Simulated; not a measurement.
# Charge state −1 of As_O in Al2O3 (R-3c)

How does the lattice of Al2O3 (R-3c) respond to As_O at charge −1, and which states lie at the filling edge? The model is a cell of 120 host atoms with 1 O taken out and 1 As put in.

Program: an electronic-structure code. Level of theory: plane-wave PAW DFT, PBEsol; relaxation and single points of a defect supercell at fixed charge in a uniform background. Results are calculated unless marked as measured.

This is a report of a sequence of runs, with most program output left out.

## 1. The starting structure

The cell holds 120 atoms: 48 Al, 71 O and 1 As. Its edges and angles: a = 9.548 Å, b = 9.548 Å, c = 13.015 Å, α = 90.0°, β = 90.0°, γ = 120.0°. It derives from Al2O3 (space group R-3c). Nearest the centre at fractional (0.680, 0.514, 0.583): As107 at 0.00 Å, Al65 at 1.86 Å, Al91 at 1.86 Å, Al99 at 1.97 Å, Al102 at 1.97 Å, O117 at 2.53 Å, O120 at 2.53 Å, O80 at 2.62 Å. The cell carries charge −1.

Screening for the image-charge correction: ε∞ = (3.30, 3.30, 3.26), ε0 = (9.72, 9.72, 11.81), computed on the host (DFPT, PBEsol).

The cell's shortest repeat is 9.5 Å.

## 2. Geometry, PBEsol

The atoms start from small random displacements, which break the site symmetry. Forces are taken at one point at (¼, ¼, ¼). The cell holds 1 electron more than the neutral one, with a uniform background that keeps it neutral on the whole.

Contents of qm1.relax/input.yaml:

```yaml
crystal:
  lattice:
    - [4.77386743, 0.0, 0.0]
    - [-2.38693371, 4.13429047, 0.0]
    - [0.0, 0.0, 13.01480709]
  atoms:
    - { symbol: Al, position: [0.0, 0.0, 0.64792089] }
    - { symbol: Al, position: [0.33333333, 0.66666667, 0.31458755] }
    - { symbol: Al, position: [0.66666667, 0.33333333, 0.98125422] }
    - { symbol: Al, position: [0.0, 0.0, 0.85207911] }
    - { symbol: Al, position: [0.33333333, 0.66666667, 0.51874578] }
    - { symbol: Al, position: [0.66666667, 0.33333333, 0.18541245] }
    - { symbol: Al, position: [0.0, 0.0, 0.14792089] }
    - { symbol: Al, position: [0.33333333, 0.66666667, 0.81458755] }
[... 18 atom lines left out ...]
    - { symbol: O, position: [0.66666667, 0.6391931, 0.58333333] }
    - { symbol: O, position: [0.30585977, 0.0, 0.25] }
    - { symbol: O, position: [0.6391931, 0.66666667, 0.91666667] }
    - { symbol: O, position: [0.97252643, 0.33333333, 0.58333333] }
  supercell: [2, 2, 1]
  defects: [{ substitution: { at: 106, symbol: As } }]
total_charge: -1
basis:
  ecutwfc: 420
  xc_grid: 2
hamiltonian:
  xc: pbesol
kpoints:
  mp_grid: { grid: [1, 1, 1], shift: [0.25, 0.25, 0.25] }
scf:
  occupations: { method: fixed }
  max_iter: 100
output:
  forces: true
  charged_corrections: { epsilon: [3.3, 3.3, 3.26], static_epsilon: [9.72, 9.72, 11.81] }
relax:
  f_tol: 0.02
  max_steps: 80
  random_displacement: { seed: 3568 }
checkpoint:
  write: "../qm1.relax.run"
  compress: false
  write_wavefunctions: true
  write_every: 100000
```

Started as:

```console
> dft run input.yaml --threads 4 --pin off --max-ram 6594MiB --backend cpu --events-out ev --progress --plain --runs-dir out
```

Run time: 2.1 min. Hardware: 4 threads of Arm Neoverse V2, shared host; peak memory 2.5 GiB.

Relaxation path:

```csv
step,energy less that of the first step (eV),largest force component (eV/Å)
1,0.0000,15.1282
2,-7.5829,4.5706
3,-11.4178,2.3284
4,-11.7095,0.6693
5,-11.8962,0.1451
6,-11.9041,0.0192
7,-11.9041,0.0194
```

The atoms that moved most (Å, from the sites as typed, ahead of the random displacement, the mean shift of all atoms taken out):

```csv
atom,dx,dy,dz,length
Al91,-0.336,-0.031,0.100,0.352
Al65,0.141,-0.306,-0.101,0.352
O82,-0.122,-0.051,0.138,0.191
O73,0.017,-0.131,-0.137,0.190
O109,-0.075,0.059,0.149,0.177
O80,0.088,-0.037,-0.149,0.177
Al102,-0.058,0.099,0.119,0.165
Al99,0.114,-0.001,-0.118,0.164
```

The largest force component ends at 0.0194 eV/Å, within the tolerance of 0.02 eV/Å. The energy fell by 11.90 eV, counted from the randomly displaced start.

Neighbours of As107 at the end:

```
 atom  distance (Å)
 Al91         2.131
 Al65         2.131
Al102         2.218
 Al99         2.218
 O120         2.784
 O117         2.784
  O82         2.814
  O73         2.814
 O109         2.836
  O80         2.836
```

## 3. Single point on the relaxed structure

The relaxed structure is kept and the sampling changed to a 2×2×2 shifted mesh. This run also reports how far each state near the gap is spread.

The sampling is now a 2×2×2 shifted mesh.

Contents of qm1.point/input.yaml:

```yaml
crystal:
  checkpoint: "../qm1.relax.run"
  host: checkpoint
total_charge: -1
basis:
  ecutwfc: 420
  xc_grid: 2
hamiltonian:
  xc: pbesol
kpoints:
  mp_grid: { grid: [2, 2, 2], shift: [0.5, 0.5, 0.5] }
scf:
  occupations: { method: fermi_dirac, width: 0.01 }
  max_iter: 100
output:
  forces: true
  eigenvalues: true
  charged_corrections:
    epsilon: [3.3, 3.3, 3.26]
    static_epsilon: [9.72, 9.72, 11.81]
    defect_position: [0.680261, 0.513594, 0.583333]
  eigenstates: { localisation: true }
  populations: true
  band_densities: [{ bands: [v1, v1] }, { bands: [c1, c1] }]
  write_density: true
  write_potential: true
  volumetric_format: npy
  elf: true
checkpoint:
  read: "../qm1.relax.run"
  write: "../qm1.point.run"
  compress: false
  write_wavefunctions: false
  write_every: 100000
```

Run time: 2.7 min. Hardware: 4 threads; peak memory 4.3 GiB; 11 min of CPU time.

Under PBEsol at a 2×2×2 shifted mesh the largest force component on this structure is 0.03 eV/Å.

States next to the filling edge at the first k-point, on the run's own zero (eigenstates.tsv). The participation number counts the atoms that a state is spread over, of 120; bands count from 0.

```csv
spin,band,energy (eV),occupation,participation,largest share on,share
both,287,7.606,2.00,38.4,O120,0.09
both,288,7.617,2.00,36.2,O80,0.09
both,289,7.754,2.00,13.2,O117,0.18
both,290,9.856,2.00,5.9,As107,0.37
both,291,10.424,2.00,5.3,As107,0.40
both,292,11.038,2.00,4.0,As107,0.48
both,293,14.838,0.00,115.7,O21,0.01
both,294,15.507,0.00,113.8,O20,0.01
both,295,15.642,0.00,94.3,O22,0.02
both,296,15.669,0.00,88.8,O21,0.02
both,297,16.127,0.00,99.7,O20,0.02
```

Under PBEsol at the first k-point of a 2×2×2 shifted mesh, the highest filled state is spread over 4 of 120 atoms, and the lowest empty one, 3.80 eV above it, is spread over 116 of 120 atoms.

Löwdin populations of the atoms near the centre, and their excess over far atoms of the same element, which can also hold differences between inequivalent host sites (the log counts sites from 0):

```csv
atom,distance from the centre (Å),electrons,excess
As107,0.16,15.614,-
Al102,2.10,1.865,0.127
Al99,2.10,1.865,0.127
Al91,2.21,1.892,0.154
Al65,2.21,1.892,0.154
O117,2.64,6.794,0.010
O120,2.64,6.794,0.010
O109,2.80,6.793,0.009
```

Smooth density of the highest filled band in the ac plane at fractional y = 0.514, through the centre, with atoms of O and Al and As within 0.45 Å of it.

Ten even steps from '_' (0.00 Å⁻³) to '@' (0.27 Å⁻³), each cell a mean:
```
______________________________________________________
______________________________________________________
______________________________________________________
______________________________________________________
______________________________________________......__
____________________________________________----::____
______________________________________..____--==______
__________________________________::==++--..__________
__________________________________::**@@%%==..________
____________________________..::::..__--==--..________
__________________________..::++%%**::..______________
____________________________..--**@@%%==..____________
______________________________..::::--::..____________
____________________________________________..________
______________________________________________________
______________________________________________________
______________________________________________________
______________________________________________________
______________________________________________________
______________________________________________________
______________________________________________________
______________________________________________________
______________________________________________________
______________________________________________________
```
Columns run along a (9.5 Å), rows up along c (13.0 Å). Atoms in or near the plane, at fractional coordinates: O at (0.32, 0.42), O at (0.16, 0.92), Al at (0.99, 0.65), Al at (0.00, 0.85), Al at (0.00, 0.15), Al at (0.01, 0.35), O at (0.34, 0.75), O at (0.18, 0.58), O at (0.33, 0.08), O at (0.16, 0.25), O at (0.83, 0.41), O at (0.67, 0.92), Al at (0.46, 0.66), Al at (0.50, 0.86) and more.

Smooth density of the lowest empty band in the ac plane at fractional y = 0.514, through the centre, with atoms of O and Al and As within 0.45 Å of it.

Ten even steps from '_' (-0.13 × 1e-2 Å⁻³) to '@' (2.18 × 1e-2 Å⁻³), each cell a mean:
```
::....__....__............::::....__....__..........::
::....::####::__........::::::....--@@++..__........::
........--==..__......::........__::++--..__..........
__......________..................______......__....__
............____..........................__..::..____
....____....__..++@@++..........__......__..++%%==..__
..............__::++--__......______________::--..__..
......................__________________________......
............__....::::..________..........____........
........**%%--__..........____....____....______......
....__..====..__..........______....__....________....
......______................________....__________....
................__..____........__________________....
................==%%==__..::::........____..::--..__..
..............__--++::__........::......__..==++::__..
__..............____............::......______..______
......__....__........................____....____....
....__--%%**..__..................**@@--__......____..
....__::**==..__......__..........==**::__............
........______....................______..............
..............__....__....................__....__....
::::........__..**@@==....::::..........__--@@##::..::
::::............--++::__..::::..........__::**++....::
::..............______....::::............________..::
```
Columns run along a (9.5 Å), rows up along c (13.0 Å). Atoms in or near the plane, at fractional coordinates: O at (0.32, 0.42), O at (0.16, 0.92), Al at (0.99, 0.65), Al at (0.00, 0.85), Al at (0.00, 0.15), Al at (0.01, 0.35), O at (0.34, 0.75), O at (0.18, 0.58), O at (0.33, 0.08), O at (0.16, 0.25), O at (0.83, 0.41), O at (0.67, 0.92), Al at (0.46, 0.66), Al at (0.50, 0.86) and more.

Electrostatic potential energy in the ac plane at fractional y = 0.514, through the centre, with atoms of O and Al and As within 0.45 Å of it. With pseudopotentials it is smooth inside the atoms' cores, unlike the true potential.

Ten even steps from '_' (-31 eV) to '@' (14 eV), each cell a mean:
```
@@@@@@@@##**%%%%@@@@@@@@@@@@@@@@@@%%**##%%%%@@@@@@@@@@
##%%%%++____==%%@@@@@@@@%%####%%##::__..**@@@@@@@@%%##
**++****::::**@@@@@@@@##++****++**==::--%%@@@@@@%%**++
%%**++%%@@@@@@@@@@@@%%**++####++**%%@@@@@@@@@@@@##++**
++++##%%@@@@@@@@##++**##**++++**%%@@@@@@@@@@**++****++
%%%%@@@@@@@@@@##..__..**%%%%%%@@@@@@@@@@@@**____..**%%
####%%@@@@@@@@%%--..--******##%%@@@@@@@@@@%%==::==####
**++**%%@@@@@@@@@@%%##++****++##@@@@@@@@@@@@@@@@%%**++
##****##****%%@@@@%%**++####++**##******##@@@@@@##++##
++**##==____--%%@@@@%%##****####**@@@@%%**%%@@@@%%**++
%%@@@@**....++%%@@@@@@@@@@@@@@%%**%%@@##**%%@@@@@@@@%%
@@@@@@@@@@%%%%%%@@@@@@@@@@@@@@@@%%######%%@@@@@@@@@@@@
@@@@@@@@@@@@%%%%##**%%@@@@@@@@@@@@@@@@@@@@@@%%@@@@@@@@
##%%%%@@@@@@@@**..__::%%%%####%%@@@@@@@@@@**::::**@@%%
**++**%%@@@@@@%%--::==##++****++##@@@@@@@@++....==**++
%%**++##@@@@@@@@@@@@%%##++####++**%%@@@@@@@@%%%%%%****
++++**##**##@@@@@@@@@@%%**++++**######%%@@@@@@@@@@##++
##%%##::__..**@@@@@@@@@@%%%%%%%%++____--%%@@@@@@@@@@%%
######--..::##@@@@@@@@%%%%######++....==%%@@@@@@@@%%##
**++**%%%%%%@@@@@@@@%%##++****++##%%%%@@@@@@@@@@%%**++
##**++##@@@@@@@@##**##**++####++**%%@@@@@@%%**####++**
++++##%%@@@@@@++____::****++++**%%@@@@@@%%::____==##++
%%%%@@@@@@@@@@##::..==%%@@%%%%@@@@@@@@@@%%==..::**@@%%
@@@@@@@@@@@@%%%%%%%%@@@@@@@@@@@@@@@@@@@@%%%%%%@@@@@@@@
```
Columns run along a (9.5 Å; values clipped at the 3rd and 97th percentile), rows up along c (13.0 Å). Atoms in or near the plane, at fractional coordinates: O at (0.32, 0.42), O at (0.16, 0.92), Al at (0.99, 0.65), Al at (0.00, 0.85), Al at (0.00, 0.15), Al at (0.01, 0.35), O at (0.34, 0.75), O at (0.18, 0.58), O at (0.33, 0.08), O at (0.16, 0.25), O at (0.83, 0.41), O at (0.67, 0.92), Al at (0.46, 0.66), Al at (0.50, 0.86) and more.

(Continued in part 2 of 2.)

[Logs are printed without paths, hosts, clocks, repeated set-up lines and the standing remarks that a program may print on its own settings, such as how far it seeks lower states.]

[Hosts, paths, dates, database ids (printed as entryN), source tags and the programs' standing remarks are cut or masked in the printed files.]

[A defect's name tells the site on which it was built; relaxed atoms can leave that site.]

[For some hosts the program warned that the k-mesh of the response run may be too coarse for force constants and the static dielectric constant; such warnings are not shown here.]
